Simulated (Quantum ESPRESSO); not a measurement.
# MoP (P-6m2): coupling and resistivity with EPW, part 4 of 5

Wanted: λ, Tc and ρ(T) of MoP (P-6m2) from Quantum ESPRESSO and EPW.

Quantum ESPRESSO 7.5; DFT LDA, scalar-relativistic, plane waves, PseudoDojo 0.4.1 norm-conserving pseudopotentials.

So far, coupling constant λ: step 8 (coupling and Tc: fine k 16×16×14, q 8×8×7, width 0.15 eV …) 0.298. Also resistivity at 300 K (μΩ cm): step 9 (resistivity: fine k 20×20×16, q 10×10×8, adaptive width …) 12.2.

### Step 10. Resistivity, input with a fault, fine q mesh 16×16×14, fine mesh 16×16×14

Another input is tried.

The input, bad.in:

```
--
&inputepw
   prefix = 'x'
   outdir = './tmp'
   dvscf_dir = './save'
   elph = .true.
   etf_mem = 1
   nbndsub = 10
   bands_skipped = 'exclude_bands = 1-4'
   use_ws = .true.
   vme = 'wannier'
   asr_typ = 'crystal'
   nk1 = 8
   nk2 = 8
   nk3 = 6
   nq1 = 4
   nq2 = 4
   nq3 = 3
   amass(1) = 95.95
   amass(2) = 30.9738
   epwwrite = .false.
   epwread = .true.
   wannierize = .false.
   nkf1 = 16
   nkf2 = 16
   nkf3 = 14
   nqf1 = 16
   nqf2 = 16
   nqf3 = 14
   mp_mesh_k = .true.
   scattering = .true.
   iterative_bte = .true.
   epmatkqread = .false.
   assume_metal = .true.
   int_mob = .false.
   carrier = .false.
   ngaussw = -99
   mob_maxiter = 200
   broyden_beta = 0.7
   fsthick = 0.05
   degaussw = 0.0
   nstemp = 6
   temps = 150 200 273 300 400 500
   restart = .false.
   selecqread = .false.
/
```

Run with:

```sh
$ OMP_NUM_THREADS=1 mpirun -n 8 epw.x -nk 8 -in bad.in > bad.out
```

Log:

```text
[the first part of the log is left out]
     =============================================================================================
     Start solving iterative Boltzmann Transport Equation
     =============================================================================================
     Iteration number:         1
     =============================================================================================
       Temp     Fermi        DOS        Population SR                 Conductivity
        [K]      [eV]    [states/Ry] [carriers per cell]               [Ohm.cm]^-1
     =============================================================================================
      150.000  17.7655   0.53494E+01  -0.21316E-13    0.105090E+06   -0.190350E-02    0.000000E+00
                                       0.71054E-14   -0.190350E-02    0.105090E+06    0.000000E+00
                                       0.00000E+00    0.000000E+00    0.000000E+00    0.767296E+06
      200.000  17.7656   0.54575E+01   0.71054E-14    0.102550E+06   -0.185749E-02    0.000000E+00
                                      -0.14211E-13   -0.185749E-02    0.102550E+06    0.000000E+00
                                       0.00000E+00    0.000000E+00    0.000000E+00    0.599847E+06
      273.000  17.7663   0.84310E+01   0.10658E-13    0.800116E+05   -0.144925E-02    0.000000E+00
                                      -0.10658E-13   -0.144925E-02    0.800116E+05    0.000000E+00
                                       0.00000E+00    0.000000E+00    0.000000E+00    0.410253E+06
      300.000  17.7666   0.97347E+01  -0.35527E-14    0.717872E+05   -0.130028E-02    0.000000E+00
                                      -0.88818E-14   -0.130028E-02    0.717872E+05    0.000000E+00
                                       0.00000E+00    0.000000E+00    0.000000E+00    0.358314E+06
      400.000  17.7680   0.10465E+02  -0.15987E-13    0.481710E+05   -0.872523E-03    0.000000E+00
                                      -0.17764E-14   -0.872523E-03    0.481710E+05    0.000000E+00
                                       0.00000E+00    0.000000E+00    0.000000E+00    0.226835E+06
      500.000  17.7698   0.35616E+01  -0.88818E-14    0.335485E+05   -0.607666E-03    0.000000E+00
                                       0.00000E+00   -0.607666E-03    0.335485E+05    0.000000E+00
                                       0.00000E+00    0.000000E+00    0.000000E+00    0.153744E+06
                                                      0.767296E+06    Max error
     [...]
     Iteration number:        21
     =============================================================================================
       Temp     Fermi        DOS        Population SR                 Conductivity
        [K]      [eV]    [states/Ry] [carriers per cell]               [Ohm.cm]^-1
     =============================================================================================
      150.000  17.7655   0.53494E+01   0.28422E-13    0.105273E+06   -0.190682E-02    0.000000E+00
                                       0.71054E-14   -0.190682E-02    0.105273E+06    0.000000E+00
                                       0.00000E+00    0.000000E+00    0.000000E+00    0.812076E+06
      200.000  17.7656   0.54575E+01   0.71054E-14    0.102764E+06   -0.186137E-02    0.000000E+00
                                      -0.17764E-13   -0.186137E-02    0.102764E+06    0.000000E+00
                                       0.00000E+00    0.000000E+00    0.000000E+00    0.634812E+06
      273.000  17.7663   0.84310E+01   0.24869E-13    0.801924E+05   -0.145253E-02    0.000000E+00
                                      -0.10658E-13   -0.145253E-02    0.801924E+05    0.000000E+00
                                       0.00000E+00    0.000000E+00    0.000000E+00    0.433961E+06
      300.000  17.7666   0.97347E+01   0.17764E-13    0.719517E+05   -0.130326E-02    0.000000E+00
                                       0.00000E+00   -0.130326E-02    0.719517E+05    0.000000E+00
                                       0.00000E+00    0.000000E+00    0.000000E+00    0.378944E+06
      400.000  17.7680   0.10465E+02   0.23093E-13    0.482848E+05   -0.874585E-03    0.000000E+00
                                      -0.53291E-14   -0.874585E-03    0.482848E+05    0.000000E+00
                                       0.00000E+00    0.000000E+00    0.000000E+00    0.239746E+06
      500.000  17.7698   0.35616E+01  -0.17764E-14    0.336289E+05   -0.609122E-03    0.000000E+00
                                       0.88818E-15   -0.609122E-03    0.336289E+05    0.000000E+00
                                       0.00000E+00    0.000000E+00    0.000000E+00    0.162432E+06
                                                      0.530970E-06    Max error
```

Wall time 28 s (8 MPI ranks of Arm Neoverse V2, shared host).

This step gave:

* iterations: 21
* resistivity at 300 K: 10.15 μΩ cm

Resistivity, by row:

```
T (K)  rho_xx (μΩ cm)  rho_yy  rho_zz  relaxation-time approximation, mean of the axes (μΩ cm)
  150           9.499   9.499   1.231                                                    6.543
  200           9.731   9.731   1.575                                                    6.768
  273           12.47   12.47   2.304                                                    8.741
  300            13.9    13.9   2.639                                                     9.76
  400           20.71   20.71   4.171                                                    14.61
  500           29.74   29.74   6.156                                                    21.02
```

This input has a window narrower than the thermal spread, and its ρ(300 K) = 10.1 μΩ cm is no result.

### Step 11. Coupling and Tc: fine k 26×26×22, q 13×13×11, width 0.1 eV, window 0.41 eV

The sum is repeated with other meshes, delta width and window to test it.

The input, a2f-2.in:

```
--
&inputepw
   prefix = 'x'
   outdir = './tmp'
   dvscf_dir = './save'
   elph = .true.
   etf_mem = 1
   nbndsub = 10
   bands_skipped = 'exclude_bands = 1-4'
   use_ws = .true.
   vme = 'wannier'
   asr_typ = 'crystal'
   nk1 = 8
   nk2 = 8
   nk3 = 6
   nq1 = 4
   nq2 = 4
   nq3 = 3
   amass(1) = 95.95
   amass(2) = 30.9738
   epwwrite = .false.
   epwread = .true.
   wannierize = .false.
   nkf1 = 26
   nkf2 = 26
   nkf3 = 22
   nqf1 = 13
   nqf2 = 13
   nqf3 = 11
   mp_mesh_k = .true.
   ephwrite = .true.
   eliashberg = .true.
   liso = .true.
   limag = .true.
   tc_linear = .true.
   tc_linear_solver = 'lapack'
   fsthick = 0.41
   degaussw = 0.1
   degaussq = 0.5
   nqstep = 500
   muc = 0.13
   wscut = 0.3
   nsiter = 500
   nstemp = 7
   temps = 0.5 1.0 2.0 4.0 8.0 16.0 32.0
/
```

Run with:

```sh
$ OMP_NUM_THREADS=1 mpirun -n 8 epw.x -nk 8 -in a2f-2.in > a2f-2.out
```

Log:

```text
[the first part of the log is left out]
            Electron smearing (eV) =    0.100000000000000D+00
                 Fermi window (eV) =    0.410000000000000D+00
     Finish writing .ephmat files
     ===================================================================
     Memory usage:  VmHWM =        57Mb
                   VmPeak =       534Mb
     ===================================================================
     Finish writing dos file x.dos
     Finish writing phdos files x.phdos and x.phdos_proj
     ===================================================================
     Solve isotropic Eliashberg equations
     ===================================================================
     Finish reading freq file
                  Fermi level (eV) =     1.7783366290E+01
     DOS(states/spin/eV/Unit Cell) =     3.3569190555E-01
            Electron smearing (eV) =     1.0000000000E-01
                 Fermi window (eV) =     4.1000000000E-01
     Nr irreducible k-points within the Fermi shell =       497 out of      1512
           2 bands within the Fermi window
     Finish reading egnv file
     Max nr of q-points =       605
     Finish reading ikmap files
     Start reading .ephmat files
     Finish reading .ephmat files
     a2f file is not found to estimate initial gap: calculating a2f files
     Finish reading a2f file
     Electron-phonon coupling strength =    0.2695775
     Estimated Tc using McMillan expression =   0.0039 K for muc =   0.1300
     Estimated Tc using Allen-Dynes modified McMillan expression =   0.0039 K
     Estimated Tc using SISSO machine learning model =   0.0045 K
     Estimated w_log =  29.4046 meV
     Estimated BCS superconducting gap using McMillan Tc =   0.0006 meV
     WARNING WARNING WARNING
     The code may crash since tempsmin =    0.500 K is larger than McMillan Tc =     0.004 K
     Start: Solving (isotropic) linearized Eliashberg equation with solver = lapack
     For the first Temp.    0.50  K
       Total number of frequency points nsiw(     1) =   1108
       Cutoff frequency wscut =     0.3001
     Superconducting transition temp. Tc is the one which has Max. eigenvalue close to 1
      -----------------------------------------------------------------
             Temp.       Max.         nsiw     wscut    Nr. of iters
             (K)       eigenvalue    (itemp)   (eV)      to Converge
      -----------------------------------------------------------------
             0.50      0.6617555     1108      0.3001        1
             1.00      0.5662202      554      0.3002        1
             2.00      0.4711787      277      0.3005        1
             4.00      0.3771362      139      0.3021        1
             8.00      0.2835723       69      0.3010        1
            16.00      0.1932633       35      0.3075        1
            32.00      0.1054333       17      0.3032        1
      -----------------------------------------------------------------
     Finish: Solving (isotropic) linearized Eliashberg equation
```

The job ended after 4.2 min (8 MPI ranks).

Numbers from this step:

- coupling constant λ: 0.2696
- log mean phonon energy ħω_log: 29.40 meV
- density of states at the Fermi level: 0.3357 states/eV a spin and cell
- Fermi level on the fine mesh: 17.78 eV

The a2F has structure finer than the step of the table below, so its rows give means over 2 meV, whole bins alone (the curve runs from 0.126 to 62.8 meV). Peaks (meV: height): 22.9: 0.267, 28.9: 0.240, 32.0: 0.0875, 48.7: 0.231, 52.2: 0.306.

A2F against phonon energy; means over each step:

```csv
phonon energy (meV),a2F
2,0
4,6.3e-4
6,0.00102
8,0.00191
10,0.00318
12,0.0125
14,0.0152
16,0.0338
18,0.0579
20,0.0751
22,0.187
24,0.198
26,0.141
28,0.146
30,0.134
32,0.0653
34,0.0144
36,0.00287
38,4.8e-4
40,0.00261
42,0.0182
44,0.0577
46,0.136
48,0.196
50,0.139
52,0.240
54,0.207
56,0.0710
58,0.00388
60,0
```

λ = 0.270 and ħω_log = 29.4 meV, against 0.298 and 29.9 with fine k 16×16×14, q 8×8×7, width 0.15 eV (-10 % in λ). The eigenvalue stays under 1 down to 0.5 K.

### Step 12. Coupling and Tc: fine k 26×26×22, q 13×13×11, width 0.05 eV, window 0.3 eV

The sum is repeated with other delta width and window to test it.

a2f-3.in, as its differences from a2f-2.in of step 11:

```diff
@@ -36,4 +36,4 @@
    tc_linear_solver = 'lapack'
-   fsthick = 0.41
-   degaussw = 0.1
+   fsthick = 0.3
+   degaussw = 0.05
    degaussq = 0.5
```

Run with:

```sh
$ OMP_NUM_THREADS=1 mpirun -n 8 epw.x -nk 8 -in a2f-3.in > a2f-3.out
```

Log:

```text
[the first part of the log is left out]
            Electron smearing (eV) =    0.500000000000000D-01
                 Fermi window (eV) =    0.300000000000000D+00
     Finish writing .ephmat files
     ===================================================================
     Memory usage:  VmHWM =        57Mb
                   VmPeak =       533Mb
     ===================================================================
     Finish writing dos file x.dos
     Finish writing phdos files x.phdos and x.phdos_proj
     ===================================================================
     Solve isotropic Eliashberg equations
     ===================================================================
     Finish reading freq file
                  Fermi level (eV) =     1.7780334932E+01
     DOS(states/spin/eV/Unit Cell) =     3.9615250032E-01
            Electron smearing (eV) =     5.0000000000E-02
                 Fermi window (eV) =     3.0000000000E-01
     Nr irreducible k-points within the Fermi shell =       382 out of      1512
           2 bands within the Fermi window
     Finish reading egnv file
     Max nr of q-points =       490
     Finish reading ikmap files
     Start reading .ephmat files
     Finish reading .ephmat files
     a2f file is not found to estimate initial gap: calculating a2f files
     Finish reading a2f file
     Electron-phonon coupling strength =    0.2784932
     Estimated Tc using McMillan expression =   0.0074 K for muc =   0.1300
     Estimated Tc using Allen-Dynes modified McMillan expression =   0.0075 K
     Estimated Tc using SISSO machine learning model =   0.0086 K
     Estimated w_log =  29.3677 meV
     Estimated BCS superconducting gap using McMillan Tc =   0.0011 meV
     WARNING WARNING WARNING
     The code may crash since tempsmin =    0.500 K is larger than McMillan Tc =     0.007 K
     Start: Solving (isotropic) linearized Eliashberg equation with solver = lapack
     For the first Temp.    0.50  K
       Total number of frequency points nsiw(     1) =   1108
       Cutoff frequency wscut =     0.3001
     Superconducting transition temp. Tc is the one which has Max. eigenvalue close to 1
      -----------------------------------------------------------------
             Temp.       Max.         nsiw     wscut    Nr. of iters
             (K)       eigenvalue    (itemp)   (eV)      to Converge
      -----------------------------------------------------------------
             0.50      0.6974878     1108      0.3001        1
             1.00      0.5962480      554      0.3002        1
             2.00      0.4956127      277      0.3005        1
             4.00      0.3961287      139      0.3021        1
             8.00      0.2973408       69      0.3010        1
            16.00      0.2021430       35      0.3075        1
            32.00      0.1100058       17      0.3032        1
      -----------------------------------------------------------------
     Finish: Solving (isotropic) linearized Eliashberg equation
```

Wall time 3.4 min (8 MPI ranks).

Numbers from this step:

* coupling constant λ: 0.2785
* log mean phonon energy ħω_log: 29.37 meV
* density of states at the Fermi level: 0.3962 states/eV a spin and cell

The a2F has structure finer than the step of the table below, so its rows give means over 2 meV, whole bins alone (the curve runs from 0.126 to 62.8 meV). Peaks (meV: height): 22.9: 0.240, 28.9: 0.223, 48.7: 0.233, 52.2: 0.317.

Table of a2F by phonon energy; means over each step:

```csv
phonon energy (meV),a2F
2,0
4,8.3e-4
6,7.3e-4
8,0.00169
10,0.00330
12,0.0171
14,0.0204
16,0.0392
18,0.0657
20,0.0740
22,0.173
24,0.202
26,0.153
28,0.134
30,0.136
32,0.0595
34,0.0118
36,0.00483
38,5.1e-4
40,0.00198
42,0.0156
44,0.0559
46,0.144
48,0.208
50,0.158
52,0.252
54,0.228
56,0.0761
58,0.00418
60,0
```

λ = 0.278 and ħω_log = 29.4 meV, against 0.270 and 29.4 with fine k 26×26×22, q 13×13×11, width 0.1 eV (+3 % in λ). The eigenvalue stays under 1 down to 0.5 K.

(Part 4 of 5 ends here.)

[The logs of pw.x and epw.x are selected lines.]

[Logs are printed without paths, hosts, clocks, repeated set-up lines and the standing remarks that a program may print on its own settings, such as how far it seeks lower states.]

[Hosts, paths, dates, database ids (printed as entryN), source tags and the programs' standing remarks are cut or masked in the printed files.]
